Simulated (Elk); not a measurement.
# Cost against accuracy in the optics of RbCl, part 3 of 3

Aim: to see which settings the spectrum of RbCl depends on, and what each costs. The cell comes from an older database entry, whose edges can differ from later determinations, mostly by under a per cent.

Elk 11.2.3 (patched build); DFT, LDA, all-electron APW+lo, Dirac cores, scalar-relativistic bands, independent-particle optical response without local fields.

So far. Step 11 (Bootstrap kernel, TB-mBJ): Against “RPA with local fields, TB-mBJ”: ε∞ goes from 1.76 to 2.04, the main peak, at 11.9 eV before, now lies at 9.54 eV and the centre of weight of the strongest loss peak goes from 13.3 to 12.7 eV, at about the same cost with the bands' step included (this step alone took 4.3 min, against 4.5 min). Step 12 (Ground state with TB-mBJ and spin-orbit coupling): With TB-mBJ and spin-orbit coupling the gap on the mesh is 7.97 eV, against 4.60 eV in the first ground state.

The database entry behind the starting cell differs from later determinations by our own check (about 0.5 % short), so it need not match the best structure at ambient conditions.

## 13. Spin-orbit coupling, TB-mBJ

Spin-orbit coupling splits p, d and f bands, most on heavy atoms, and doubles the states to solve for.

This step: DFT, mBJ, all-electron APW+lo, Dirac cores, scalar-relativistic bands with second-variational spin-orbit coupling, independent-particle optical response without local fields (Elk 11.2.3 (patched build)).

elk.in reads:

```
tasks
  121

optcomp
  1 1

xctype
  100 208 12

metagga
  .true.

nempty
  12

lorbcnd
  .true.

rgkmax
  7.0

spinorb
  .true.

cmagz
  .true.

swidth
  0.0055124

wplot
  400 100 0
  0.0 0.58799

sppath
  './'

avec
  0.000000000000 6.186963332025 6.186963332025
  6.186963332025 0.000000000000 6.186963332025
  6.186963332025 6.186963332025 0.000000000000

atoms
  2
  'Rb.in'
  1
  0.000000000000 0.000000000000 0.000000000000   0.000 0.000 0.000
  'Cl.in'
  1
  0.500000000000 0.500000000000 0.500000000000   0.000 0.000 0.000

ngridk
  8 8 8
```

The run is started by

```console
> OMP_NUM_THREADS=4 elk
```

Output:

```text
┌─────────────────────────────────┐
│ Elk code version 11.2.3 started │
└─────────────────────────────────┘

Info(readinput): parameters set by metagga option
 lmaxi : 2
 gmaxvr :    16.00000000
 nrmtscf :    3.000000000
 msmgmt : 4
 epspot :    1000000.000
 epsengy :   0.1000000000E-05
 rminall :   0.1000000000E-04

┌────────────────────┐
│ Current task : 121 │
└────────────────────┘

Warning(chksvso): spin-orbit splittings by the second variation are low [figures from our tests cut]: local-orbitals by j (lorbdm 7 and 8, zora) mend levels alone

Info(dielectric):
 dielectric tensor written to EPSILON_ij.OUT
 optical conductivity written to SIGMA_ij.OUT
 for components
  i = 1, j = 1

┌──────────────────┐
│ Elk code stopped │
└──────────────────┘
```

The job ended after 2.4 s (4 threads of Intel Xeon Platinum 8488C (Sapphire Rapids), shared host; peak memory 0.07 GiB).

This step gave:

```
electronic dielectric constant ε∞, mean over x, y and z (by symmetry where fewer were run) : 2.056
main peak of Im epsilon, first axis                                                        : 11.42 eV
centre of weight of the strongest loss peak in the window                                  : 12.98 eV
```

TB-mBJ gaps from this build of Elk lie 0.1 to 0.25 eV off published all-electron values in test cases.

The Im ε has structure finer than the step of the table below, so its rows give means over 0.5 eV, whole bins alone (the curve runs from 0 to 16.0 eV). Peaks (eV: height): functional TB-mBJ 10.40: 2.82, 11.44: 2.94; spin-orbit coupling, TB-mBJ 10.40: 2.79, 11.44: 2.91.

The runs together. Table of Im ε by photon energy; means over each step:

```
photon energy (eV)  functional TB-mBJ  spin-orbit coupling, TB-mBJ
               0.5             9.7e-4                       9.7e-4
               1.0            0.00196                      0.00196
               1.5            0.00299                      0.00300
               2.0            0.00411                      0.00411
               2.5            0.00533                      0.00533
               3.0            0.00670                      0.00671
               3.5            0.00829                      0.00830
               4.0             0.0102                       0.0102
               4.5             0.0124                       0.0124
               5.0             0.0153                       0.0153
               5.5             0.0190                       0.0190
               6.0             0.0241                       0.0241
               6.5             0.0315                       0.0316
               7.0             0.0435                       0.0436
               7.5             0.0681                       0.0684
               8.0              0.162                        0.165
               8.5              0.444                        0.446
               9.0               1.04                         1.03
               9.5               1.49                         1.50
              10.0               2.05                         2.05
              10.5               2.68                         2.67
              11.0               2.42                         2.42
              11.5               2.83                         2.82
              12.0               2.36                         2.35
              12.5               1.69                         1.70
              13.0               1.20                         1.19
              13.5              0.688                        0.692
              14.0              0.811                        0.811
              14.5              0.832                        0.835
              15.0               1.13                         1.13
              15.5               1.08                         1.09
```

Against “functional TB-mBJ”: ε∞ stays at 2.06, the main peak stays at 11.4 eV and the centre of weight of the strongest loss peak stays at 13.0 eV, at about the same cost with the bands' step included (this step alone took 2.4 s, against 1.1 s).

## 14. The ladder

Times include the step that made the bands; memory is that of the last step alone.

Times are for 4 threads of Intel Xeon Platinum 8488C (Sapphire Rapids), shared host. Results by setting:

```
no.                            run  electronic dielectric constant ε∞, mean over x, y and z (by symmetry where fewer were run)  main peak of Im epsilon, first axis (eV)     time  memory (GiB)
  1          independent particles                                                                                       2.623                                     9.952    9.6 s          0.04
  2          RPA with local fields                                                                                       2.260                                     10.05  2.6 min          0.15
  3               bootstrap kernel                                                                                       2.646                                     6.526  2.7 min          0.15
  4                 functional PBE                                                                                       2.499                                     10.21     12 s          0.04
  5              functional TB-mBJ                                                                                       2.055                                     11.43     42 s          0.07
  6  RPA with local fields, TB-mBJ                                                                                       1.761                                     11.86  5.2 min          0.14
  7       bootstrap kernel, TB-mBJ                                                                                       2.040                                     9.540    5 min          0.14
  8    spin-orbit coupling, TB-mBJ                                                                                       2.056                                     11.42     49 s          0.07
```

## 15. Results

```
electronic dielectric constant ε∞, mean over x, y and z (by symmetry where fewer were run) (independent particles) : 2.62
main peak of Im epsilon, first axis                                                                                : 9.95 eV
```

**Reading.** ε∞ moves most in “RPA with local fields, TB-mBJ” (-33 %), “bootstrap kernel, TB-mBJ, local fields included” (-22 %) and “functional TB-mBJ” (-22 %). It changes by under 1 % in “bootstrap kernel, local fields included” and “spin-orbit coupling, TB-mBJ, against functional TB-mBJ”. On the mesh the gap is 4.60 eV and the least direct gap 4.60 eV. With PBE the gap on the mesh is 5.07 eV, against 4.60 eV in the first ground state. With TB-mBJ the gap on the mesh is 8.01 eV, against 4.60 eV in the first ground state. With TB-mBJ and spin-orbit coupling the gap on the mesh is 7.97 eV, against 4.60 eV in the first ground state. Across the runs of step 14 the electronic dielectric constant ε∞, mean over x, y and z (by symmetry where fewer were run) runs from 1.76 (RPA with local fields, TB-mBJ) to 2.65 (bootstrap kernel), while the wall time spans a factor of 32. In the base spectrum excitons and phonon-assisted transitions are missing, and so are local fields; LDA gaps are as a rule too small, which pulls the onset down and ε∞ up. Long-range and bootstrap kernels model the attraction of electron and hole only roughly. The sum runs over mesh points, so small or evenly spaced maxima can still be ripples of the mesh.

[Machine, clock and banner lines and Python warnings are left out of the logs.]

[Logs are printed without paths, hosts, clocks, repeated set-up lines and the standing remarks that a program may print on its own settings, such as how far it seeks lower states.]

[Hosts, paths, dates, database ids (printed as entryN), source tags and the programs' standing remarks are cut or masked in the printed files.]
